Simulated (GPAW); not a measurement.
# O K-edge XANES of Li2O (Fm-3m), part 2 of 3

Aim: the near-edge shape at the O K edge of Li2O (Fm-3m), and what the core hole does to it.

GPAW 26.7.0; X-ray absorption from dipole matrix elements to empty bands, plane-wave PAW PBE.

So far. Step 2 (The field without a hole): The mesh shows a gap of 5.06 eV, so the hole is first treated in a charged cell, without the excited electron. Step 3 (Spectrum without a core hole, O atom 1): Main maxima below 24 eV (height): 2.5 eV (1.83), 8.6 eV (3.96), 13.4 eV (0.55) and 21.8 eV (1.34). A K edge sees empty p states on the absorber.

## 5. Spectrum with FCH, O atom 1

The holes are 6.5 Å apart. In GPAW the data set carries the hole's charge, so charge=0 means a charged cell and charge=-1 a neutral one. The excited electron is left out and a uniform background balances the charge. After the field has converged, empty bands are computed with the density fixed and the dipole matrix elements are summed.

Input file xas.py:

```python
import numpy as np
from ase import Atoms
from ase.parallel import parprint, paropen
from gpaw import GPAW, PW, FermiDirac, Mixer, MixerDif, setup_paths
from gpaw.test import gen
setup_paths.insert(0, '.')
gen('O', name='fch1s', xcname='PBE', corehole=(1, 0, 1), write_xml=True)
from gpaw.mpi import world
world.barrier()

atoms = Atoms('O8Li16',
    cell=[[0, 4.61, 4.61],
     [4.61, 0, 4.61],
     [4.61, 4.61, 0]],
    scaled_positions=[[0, 0, 0],
     [0, 0, 0.5],
     [0, 0.5, 0],
     [0.5, 0, 0],
     [0, 0.5, 0.5],
     [0.5, 0, 0.5],
     [0.5, 0.5, 0],
     [0.5, 0.5, 0.5],
     [0.375, 0.375, 0.375],
     [0.375, 0.375, 0.875],
     [0.375, 0.875, 0.375],
     [0.875, 0.375, 0.375],
     [0.375, 0.875, 0.875],
     [0.875, 0.375, 0.875],
     [0.875, 0.875, 0.375],
     [0.875, 0.875, 0.875],
     [0.125, 0.125, 0.125],
     [0.125, 0.125, 0.625],
     [0.125, 0.625, 0.125],
     [0.625, 0.125, 0.125],
     [0.125, 0.625, 0.625],
     [0.625, 0.125, 0.625],
     [0.625, 0.625, 0.125],
     [0.625, 0.625, 0.625]],
    pbc=True)
atoms.calc = calc = GPAW(legacy_gpaw=True, mode=PW(500), xc='PBE', setups={0: 'fch1s'},
    kpts={'size': (4, 4, 4), 'gamma': True}, occupations=FermiDirac(0.02),
    charge=0, mixer=Mixer(0.1, 5, 50), maxiter=150,
    convergence={'density': 0.0001}, txt='scf.txt')
energy = atoms.get_potential_energy() + calc.get_reference_energy()
ef = calc.get_fermi_level()
out = dict(energy=energy, fermi=ef, forces=atoms.get_forces().tolist())
parprint(f'all-electron energy {energy:.4f} eV, Fermi level {ef:.4f} eV')
ev = np.array([[calc.get_eigenvalues(k, s) for k in range(len(calc.get_ibz_k_points()))] for s in range(calc.get_number_of_spins())])
out['homo'], out['lumo'], out['counts'] = ev[ev < ef].max(), ev[ev > ef].min(), sorted(set((ev < ef).sum((0, 2)).tolist()))
out['filled'] = (ev[:, 0] < ef).sum(1).tolist()

from ase.units import Ha
from gpaw.xas import dipole_matrix_elements
nb = int(calc.get_number_of_electrons() / 2) + 119
top, nb = nb, nb + 8 + nb // 12
nscf = calc.fixed_density(kpts={'size': (4, 4, 4), 'gamma': True}, nbands=nb,
    convergence={'bands': top, 'eigenstates': 1e-5}, maxiter=60, txt='nscf.txt')
cell = atoms.cell.array
ops = [cell.T @ U.T @ np.linalg.inv(cell.T) for U in nscf.wfs.kd.symmetry.op_scc]
filled = [32]  # bands filled in the ground state, by spin
E = np.arange(-6, 34, 0.1)
fwhm = np.interp(E, [4, 25], [0.9, 3.5])
Y, X, zero, highest = 0, 0, 1e9, 1e9
for spin in range(nscf.get_number_of_spins()):
    wfs = nscf.wfs
    A = dipole_matrix_elements(wfs.setups[0])
    eps = np.zeros((wfs.kd.nibzkpts, nb))
    d = np.zeros((3, A.shape[1], wfs.kd.nibzkpts, nb), complex)
    for kpt in wfs.kpt_u:
        if kpt.s == spin and 0 in kpt.P_ani:
            eps[kpt.k] = kpt.eps_n * Ha
            d[:, :, kpt.k] = (kpt.weight * wfs.nspins / 2) ** 0.5 * np.inner(A, kpt.P_ani[0])
    world.sum(eps)
    world.sum(d)
    T = np.einsum('amkn,bmkn->abkn', d, d.conj()).real
    T = sum(np.einsum('ai,ijkn,bj->abkn', R, T, R) for R in ops) / len(ops)
    empty = np.ones_like(eps, bool) & (np.arange(nb) >= filled[spin])
    zero, highest = min(zero, eps[empty].min()), min(highest, eps[:, top - 1].min())
    lines = [(eps, T, empty)] if spin == 0 else lines + [(eps, T, empty)]
for eps, T, empty in lines:
    f = np.einsum('aakn->akn', T).reshape(3, -1)
    x = eps.ravel() - zero
    w = np.interp(x, E, fwhm) / 2.35482
    g = np.exp(-0.5 * ((E[:, None] - x) / w) ** 2) / (w * (2 * np.pi) ** 0.5)
    Y = Y + (f * empty.ravel()) @ g.T
    X = X + (f * ~empty.ravel()) @ g.T
out.update(E=E.round(2).tolist(), xas=Y.tolist(), xes=X.tolist(), zero=zero, valid=highest - zero, nk=len(eps), nb=nb)
for i in range(0, len(E), 10):
    parprint(f'{E[i]:7.2f}', *(f'{v:10.3e}' for v in Y[:, i]))
import json
with paropen('out.json', 'w') as f:
    json.dump(out, f)
```

On the command line:

```sh
OMP_NUM_THREADS=1 mpirun -n 4 gpaw python xas.py
```

Numbers of over 12 decimals in the logs are rounded to 6 here.

Log:

```text
Input parameters:
  convergence: {density: 0.0001}
  kpts: {gamma: True,
         size: (4, 4, 4)}
  maxiter: 150
  mixer: {backend: pulay,
          beta: 0.1,
          method: separate,
          nmaxold: 5,
          weight: 50}
  mode: {ecut: 500.0,
         name: pw}
  occupations: {fixmagmom: False,
                name: fermi-dirac,
                width: 0.02}
  setups: {0: fch1s}
  xc: PBE

Initialize ...

[... PAW data sets ...]

Reference energy: -19016.624601  # eV

Spin-paired calculation

[... convergence settings ...]
Symmetries present (total): 48
  [... symmetry matrices ...]

64 k-points: 4 x 4 x 4 Monkhorst-Pack grid + [1/8,1/8,1/8]
8 k-points in the irreducible part of the Brillouin zone
       k-points in crystal coordinates                weights
   0:     0.00000000    0.00000000    0.00000000          1/64
   1:     0.25000000    0.25000000    0.00000000          6/64
   2:     0.25000000    0.25000000    0.25000000          8/64
   3:     0.50000000    0.25000000   -0.25000000          6/64
   4:     0.50000000    0.25000000    0.25000000         12/64
   5:     0.50000000    0.50000000    0.00000000          3/64
   6:     0.50000000    0.50000000    0.25000000         24/64
   7:     0.50000000    0.50000000    0.50000000          4/64

Wave functions: Plane wave expansion
  Cutoff energy: 500.000 eV
  Number of coefficients (min, max): 4940, 4992
  Pulay-stress correction: 0.000000 eV/Ang^3 (de/decut=0.000000)
  Using FFTW library
  Wavefunction extrapolation:
    Improved wavefunction reuse through dual PAW basis

Occupation numbers: Fermi-Dirac:
  width: 0.0200  # eV

Eigensolver
   Davidson(niter=2)

Densities:
  Coarse grid: 35*35*35 grid
  Fine grid: 70*70*70 grid
  Total Charge: 1.000000

Density mixing:
  Method: separate
  Backend: pulay
  Linear mixing parameter: 0.1
  old densities: 5
  Width of damping distribution: 1.1
  Damping of long wavelength oscillations: 50

[... Hamiltonian set-up ...]
Number of atoms: 24
Number of atomic orbitals: 96
Number of bands in calculation: 43
Number of valence electrons: 64
Bands to converge: occupied

... initialized

Initializing position-dependent things.

Density initialized from atomic densities
Creating initial wave functions:
  43 bands from LCAO basis set

                                Li
                         Li

                          Li
                   Li    Li    Li
                  Li   Li
                     O
              O    Li    Li
            Li    Li   Li
                Li
        O           O
             O    Li
           Li
              O
       O

Atomic positions and initial magnetic moments

Positions:
   0 O      0.000000    0.000000    0.000000    ( 0.0000,  0.0000,  0.0000)
   1 O      2.305000    2.305000    0.000000    ( 0.0000,  0.0000,  0.0000)
   2 O      2.305000    0.000000    2.305000    ( 0.0000,  0.0000,  0.0000)
   3 O      0.000000    2.305000    2.305000    ( 0.0000,  0.0000,  0.0000)
   4 O      4.610000    2.305000    2.305000    ( 0.0000,  0.0000,  0.0000)
   5 O      2.305000    4.610000    2.305000    ( 0.0000,  0.0000,  0.0000)
   6 O      2.305000    2.305000    4.610000    ( 0.0000,  0.0000,  0.0000)
[...]
21 Li     3.457500    5.762500    3.457500    ( 0.0000,  0.0000,  0.0000)
  22 Li     3.457500    3.457500    5.762500    ( 0.0000,  0.0000,  0.0000)
  23 Li     5.762500    5.762500    5.762500    ( 0.0000,  0.0000,  0.0000)

Unit cell:
           periodic     x           y           z      points  spacing
  1. axis:    yes    0.000000    4.610000    4.610000    35     0.1521
  2. axis:    yes    4.610000    0.000000    4.610000    35     0.1521
  3. axis:    yes    4.610000    4.610000    0.000000    35     0.1521

  Lengths:   6.519525   6.519525   6.519525
  Angles:   60.000000  60.000000  60.000000

Effective grid spacing dv^(1/3) = 0.1659

iter:   1  -140.352871
iter:   2  -137.012262   -1.42  -0.82
iter:   3  -132.980621   -1.17  -0.89
iter:   4  -132.650567   -2.22  -1.10
iter:   5  -132.794670   -1.99  -1.34
iter:   6  -132.708648   -2.28  -1.94
iter:   7  -132.699541   -3.48  -2.07
iter:   8  -132.706945c  -3.19  -2.26
iter:   9  -132.685006c  -3.35  -2.11
iter:  10  -132.688300c  -4.42  -2.52
iter:  11  -132.685931c  -3.62  -2.34
iter:  12  -132.685472c  -4.92  -3.03
iter:  13  -132.685530c  -5.21  -3.44
iter:  14  -132.685533c  -5.39  -3.34
iter:  15  -132.685510c  -6.08  -3.62
iter:  16  -132.685566c  -5.51  -3.80
iter:  17  -132.685514c  -5.74  -3.44
iter:  18  -132.685516c  -6.61  -4.25c
iter:  19  -132.685512c  -7.09  -4.03c
iter:  20  -132.685513c  -7.71c -4.73c

Converged after 20 iterations.

Dipole moment: (0.000000, 0.000000, 0.000000) |e|*Ang

Energy contributions relative to reference atoms: (reference = -19016.624601)

Kinetic:       +117.796898
Potential:     -119.345275
External:        +0.000000
XC:            -131.430721
Entropy (-ST):   -0.000000
Local:           +0.293585
SIC:             +0.000000
--------------------------
Free energy:   -132.685513
Extrapolated:  -132.685513

Showing only first 2 kpts
 Kpt  Band  Eigenvalues  Occupancy
  0    30      1.76298    2.00000
  0    31      1.76298    2.00000
  0    32      6.03431    0.00000
  0    33      6.39250    0.00000

  1    30      1.58656    2.00000
  1    31      1.58738    2.00000
  1    32      6.57860    0.00000
[...]
Fermi level: 2.53015

Gap: 4.271 eV
Transition (v -> c):
  (s=0, k=0, n=31, [0.00, 0.00, 0.00]) -> (s=0, k=0, n=32, [0.00, 0.00, 0.00])
No difference between direct/indirect transitions

Forces in eV/Ang:
  0 O     0.00000    0.00000    0.00000
  1 O    -0.00000    0.00000    0.00000
  2 O     0.00000    0.00000    0.00000
  3 O     0.00000   -0.00000   -0.00000
  4 O     0.00000    0.00000   -0.00000
  5 O     0.00000    0.00000    0.00000
  6 O     0.00000    0.00000   -0.00000
[...]
21 Li    0.08390   -0.08390    0.08390
 22 Li    0.08390    0.08390   -0.08390
 23 Li   -0.08390   -0.08390   -0.08390
Scalar-relativistic atomic PBE calculation for O (Oxygen, Z=8)
Core hole in 1s state (1s occupation: 1.0)
300 radial gridpoints.
|------------------------------------------------|
|------------------------------------------------|
[... the atom generator's iteration count ...]

Energy contributions:
-------------------------
Kinetic:      +54.482386
XC:            -6.221029
Potential:   -102.872811
-------------------------
Total:        -54.611454

state      eigenvalue         ekin         rmax
-----------------------------------------------
1s^1.0 :   -21.894578    30.998381        0.126
2s^2.0 :    -1.608483     4.112072        0.796
2p^4.0 :    -1.062351     3.814965        0.685
-----------------------------------------------
(units: Bohr and Hartree)

Generating PAW setup
Kinetic energy of the core from tauc = 31.023928
Cutoffs:
rc(s)=1.300
rc(p)=1.130
rc(d)=1.170
rc(vbar)=1.300
rc(comp)=1.260
rc(nct)=1.300

Kinetic energy of the core states: 30.998381
Charge: 1.0
Core electrons: 1.0
Valence electrons: 6.0
Pseudo-core charge: 0.000187
Shape function alpha=6.299
Pseudo-electron charge 5.288669
state    eigenvalue         norm
--------------------------------
2s(2) :    -1.608483     1.066038
*s    :    -0.608483
2p(4) :    -1.062351     0.789101
*p    :    -0.062351
*d    :     0.000000
--------------------------------

Diagonalizing with gridspacing h=0.050

state   all-electron     PAW
-------------------------------
2s:      -1.608483    -1.609927
2p:      -1.062351    -1.068630
*d:                   -0.061610
*f:                   -0.013338
-------------------------------
all-electron energy -19149.3101 eV, Fermi level 2.5301 eV
[...]
31.00  3.997e-05  3.997e-05  3.997e-05
  32.00  3.911e-05  3.911e-05  3.911e-05
  33.00  3.756e-05  3.756e-05  3.756e-05
```

Wall time 61 s (4 MPI ranks of Arm Neoverse V2, shared host); peak memory 0.41 GiB.

The O K spectrum, O atom 1, full core hole (charged cell) (energy from the lowest empty level; intensity scaled to a mean of 1 over the first 20 eV):

| E (eV) | intensity |
| --- | --- |
| -2.0 | 0.00 |
| -1.0 | 0.00 |
| 0.0 | 0.03 |
| 1.0 | 0.56 |
| 2.0 | 2.18 |
| 3.0 | 1.91 |
| 4.0 | 0.37 |
| 5.0 | 0.23 |
| 6.0 | 1.39 |
| 7.0 | 3.04 |
| 8.0 | 3.32 |
| 9.0 | 1.26 |
| 10.0 | 0.42 |
| 11.0 | 0.15 |
| 12.0 | 0.20 |
| 13.0 | 0.35 |
| 14.0 | 0.43 |
| 15.0 | 0.41 |
| 16.0 | 0.47 |
| 17.0 | 0.76 |
| 18.0 | 0.98 |
| 19.0 | 0.94 |
| 20.0 | 1.00 |
| 21.0 | 1.23 |
| 22.0 | 1.20 |
| 23.0 | 0.85 |
| 24.0 | 0.54 |
| 25.0 | 0.41 |
| 26.0 | 0.39 |
| 27.0 | 0.42 |
| 28.0 | 0.48 |
| 29.0 | 0.54 |
| 30.0 | 0.59 |

Main maxima below 24 eV (height): 2.3 eV (2.49), 7.6 eV (3.82) and 21.4 eV (1.27). 

The hole costs E(hole) − E(ground) = 534.12 eV, and the lowest empty level of the hole cell on the spectrum's mesh lies at 6.03 eV, which puts the zero at 540.15 eV. One term is added: -8.91 eV, since the hole is spin-paired here and a spin-polarised one costs that much less in the free atom (computed apart). The photon energy is then 531.24 eV. The functional and the charged cell's background leave an error of a few eV in such absolute values.

## 6. Supercell without a hole, the energy reference

The cell changes for the next run, so it gets a reference energy of its own.

Input file scf.py:

```python
import numpy as np
from ase import Atoms
from ase.parallel import parprint, paropen
from gpaw import GPAW, PW, FermiDirac, Mixer, MixerDif, setup_paths
from gpaw.test import gen
setup_paths.insert(0, '.')
gen('O', name='nch1s', xcname='PBE', corehole=(1, 0, 0), write_xml=True)
from gpaw.mpi import world
world.barrier()

atoms = Atoms('O4Li8',
    cell=[[0, -4.61, 0],
     [-4.61, 0, 0],
     [0, 0, -4.61]],
    scaled_positions=[[0, 0, 0],
     [0.5, 0, 0.5],
     [0, 0.5, 0.5],
     [0.5, 0.5, 0],
     [0.25, 0.25, 0.25],
     [0.75, 0.25, 0.75],
     [0.25, 0.75, 0.75],
     [0.75, 0.75, 0.25],
     [0.75, 0.75, 0.75],
     [0.25, 0.75, 0.25],
     [0.75, 0.25, 0.25],
     [0.25, 0.25, 0.75]],
    pbc=True)
atoms.calc = calc = GPAW(legacy_gpaw=True, mode=PW(500), xc='PBE', setups={0: 'nch1s'},
    kpts={'size': (4, 4, 4), 'gamma': True}, occupations=FermiDirac(0.02),
    charge=0, mixer=Mixer(0.1, 5, 50), maxiter=150,
    convergence={'density': 0.0001}, txt='scf.txt')
energy = atoms.get_potential_energy() + calc.get_reference_energy()
ef = calc.get_fermi_level()
out = dict(energy=energy, fermi=ef, forces=atoms.get_forces().tolist())
parprint(f'all-electron energy {energy:.4f} eV, Fermi level {ef:.4f} eV')
ev = np.array([[calc.get_eigenvalues(k, s) for k in range(len(calc.get_ibz_k_points()))] for s in range(calc.get_number_of_spins())])
out['homo'], out['lumo'], out['counts'] = ev[ev < ef].max(), ev[ev > ef].min(), sorted(set((ev < ef).sum((0, 2)).tolist()))
out['filled'] = (ev[:, 0] < ef).sum(1).tolist()
import json
with paropen('out.json', 'w') as f:
    json.dump(out, f)
```

On the command line:

```sh
OMP_NUM_THREADS=1 mpirun -n 4 gpaw python scf.py
```

Log:

```text
Input parameters:
  convergence: {density: 0.0001}
  kpts: {gamma: True,
         size: (4, 4, 4)}
  maxiter: 150
  mixer: {backend: pulay,
          beta: 0.1,
          method: separate,
          nmaxold: 5,
          weight: 50}
  mode: {ecut: 500.0,
         name: pw}
  occupations: {fixmagmom: False,
                name: fermi-dirac,
                width: 0.02}
  setups: {0: nch1s}
  xc: PBE

Initialize ...

[...]
--------------------------------
2s(2) :    -0.880545     1.081993
*s    :     0.119455
2p(4) :    -0.331818     0.878848
*p    :     0.668182
*d    :     0.000000
--------------------------------

Diagonalizing with gridspacing h=0.050

state   all-electron     PAW
-------------------------------
2s:      -0.880545    -0.881653
2p:      -0.331818    -0.335594
*d:                    0.049820
*f:                    0.077145
-------------------------------
all-electron energy -9841.7255 eV, Fermi level 2.6067 eV
[key lines of the parts left out:]
Converged after 13 iterations.
Dipole moment: (-0.000000, -0.000000, -0.000000) |e|*Ang
Free energy:    -56.013643
Fermi level: 2.60674
```

It took 5.5 s on 4 MPI ranks; peak memory 0.19 GiB; 21 s of CPU time.

Reference energy: -9841.726 eV with the cores included.

## 7. Spectrum with FCH, O atom 1

A smaller cell brings the holes closer; here they are 4.6 Å apart.

Changed against the first core-hole run: supercell atoms from 24 to 12.

xas.py, as its differences from that of step 5:

```diff
@@ -10,30 +10,18 @@
 
-atoms = Atoms('O8Li16',
-    cell=[[0, 4.61, 4.61],
-     [4.61, 0, 4.61],
-     [4.61, 4.61, 0]],
+atoms = Atoms('O4Li8',
+    cell=[[0, -4.61, 0],
+     [-4.61, 0, 0],
+     [0, 0, -4.61]],
     scaled_positions=[[0, 0, 0],
-     [0, 0, 0.5],
-     [0, 0.5, 0],
-     [0.5, 0, 0],
+     [0.5, 0, 0.5],
      [0, 0.5, 0.5],
-     [0.5, 0, 0.5],
      [0.5, 0.5, 0],
-     [0.5, 0.5, 0.5],
-     [0.375, 0.375, 0.375],
-     [0.375, 0.375, 0.875],
-     [0.375, 0.875, 0.375],
-     [0.875, 0.375, 0.375],
-     [0.375, 0.875, 0.875],
-     [0.875, 0.375, 0.875],
-     [0.875, 0.875, 0.375],
-     [0.875, 0.875, 0.875],
-     [0.125, 0.125, 0.125],
-     [0.125, 0.125, 0.625],
-     [0.125, 0.625, 0.125],
-     [0.625, 0.125, 0.125],
-     [0.125, 0.625, 0.625],
-     [0.625, 0.125, 0.625],
-     [0.625, 0.625, 0.125],
-     [0.625, 0.625, 0.625]],
+     [0.25, 0.25, 0.25],
+     [0.75, 0.25, 0.75],
+     [0.25, 0.75, 0.75],
+     [0.75, 0.75, 0.25],
+     [0.75, 0.75, 0.75],
+     [0.25, 0.75, 0.25],
+     [0.75, 0.25, 0.25],
+     [0.25, 0.25, 0.75]],
     pbc=True)
@@ -53,5 +41,5 @@
 from gpaw.xas import dipole_matrix_elements
-nb = int(calc.get_number_of_electrons() / 2) + 119
+nb = int(calc.get_number_of_electrons() / 2) + 61
 top, nb = nb, nb + 8 + nb // 12
-nscf = calc.fixed_density(kpts={'size': (4, 4, 4), 'gamma': True}, nbands=nb,
+nscf = calc.fixed_density(kpts={'size': (5, 5, 5), 'gamma': True}, nbands=nb,
     convergence={'bands': top, 'eigenstates': 1e-5}, maxiter=60, txt='nscf.txt')
@@ -59,3 +47,3 @@
 ops = [cell.T @ U.T @ np.linalg.inv(cell.T) for U in nscf.wfs.kd.symmetry.op_scc]
-filled = [32]  # bands filled in the ground state, by spin
+filled = [16]  # bands filled in the ground state, by spin
 E = np.arange(-6, 34, 0.1)
```

On the command line:

```sh
OMP_NUM_THREADS=1 mpirun -n 4 gpaw python xas.py
```

Log:

```text
Input parameters:
  convergence: {density: 0.0001}
  kpts: {gamma: True,
         size: (4, 4, 4)}
  maxiter: 150
  mixer: {backend: pulay,
          beta: 0.1,
          method: separate,
          nmaxold: 5,
          weight: 50}
  mode: {ecut: 500.0,
         name: pw}
  occupations: {fixmagmom: False,
                name: fermi-dirac,
                width: 0.02}
  setups: {0: fch1s}
  xc: PBE

Initialize ...

[...]
*p    :    -0.062351
*d    :     0.000000
--------------------------------

Diagonalizing with gridspacing h=0.050

state   all-electron     PAW
-------------------------------
2s:      -1.608483    -1.609927
2p:      -1.062351    -1.068630
*d:                   -0.061610
*f:                   -0.013338
-------------------------------
all-electron energy -9307.9756 eV, Fermi level 2.7852 eV
[...]
32.00  3.860e-05  3.860e-05  3.860e-05
  33.00  3.986e-05  3.986e-05  3.986e-05
[key lines of the parts left out:]
Converged after 16 iterations.
Dipole moment: (-0.000000, -0.000000, -0.000000) |e|*Ang
Free energy:    -77.062725
Fermi level: 2.78519
```

Elapsed: 14 s, on 4 MPI ranks; peak memory 0.21 GiB; 55 s of CPU time.

| E (eV) | first run | this run |
| --- | --- | --- |
| -2.0 | 0.00 | 0.00 |
| -1.0 | 0.00 | 0.00 |
| 0.0 | 0.03 | 0.03 |
| 1.0 | 0.56 | 0.59 |
| 2.0 | 2.18 | 1.38 |
| 3.0 | 1.91 | 1.23 |
| 4.0 | 0.37 | 0.30 |
| 5.0 | 0.23 | 0.68 |
| 6.0 | 1.39 | 1.31 |
| 7.0 | 3.04 | 4.50 |
| 8.0 | 3.32 | 2.56 |
| 9.0 | 1.26 | 1.09 |
| 10.0 | 0.42 | 0.51 |
| 11.0 | 0.15 | 0.32 |
| 12.0 | 0.20 | 0.43 |
| 13.0 | 0.35 | 0.53 |
| 14.0 | 0.43 | 0.53 |
| 15.0 | 0.41 | 0.47 |
| 16.0 | 0.47 | 0.51 |
| 17.0 | 0.76 | 0.73 |
| 18.0 | 0.98 | 0.88 |
| 19.0 | 0.94 | 0.87 |
| 20.0 | 1.00 | 0.97 |
| 21.0 | 1.23 | 1.22 |
| 22.0 | 1.20 | 1.27 |
| 23.0 | 0.85 | 1.01 |
| 24.0 | 0.54 | 0.66 |
| 25.0 | 0.41 | 0.46 |
| 26.0 | 0.39 | 0.41 |
| 27.0 | 0.42 | 0.43 |
| 28.0 | 0.48 | 0.47 |

Against the first run the r.m.s. difference is 28 %. The highest intensity below 16 eV goes from 7.6 eV (3.82) to 7.2 eV (4.67).

The photon energy of the zero moves by -0.39 eV.

(Part 2 of 3 ends here.)

[Banner, clock and machine lines of the logs are left out without a mark of their own.]

[Logs are printed without paths, hosts, clocks, repeated set-up lines and the standing remarks that a program may print on its own settings, such as how far it seeks lower states.]

[Hosts, paths, dates, database ids (printed as entryN), source tags and the programs' standing remarks are cut or masked in the printed files.]

[Lists of maxima count a maximum above −3 eV only where it reaches 4 % of the highest in the window and stands out from its surroundings by 2 % of it (1.5 % where it reaches 55 %); shoulders and weaker maxima are passed over, and of the rest the first, up to two pre-edge ones and the few strongest are named.]
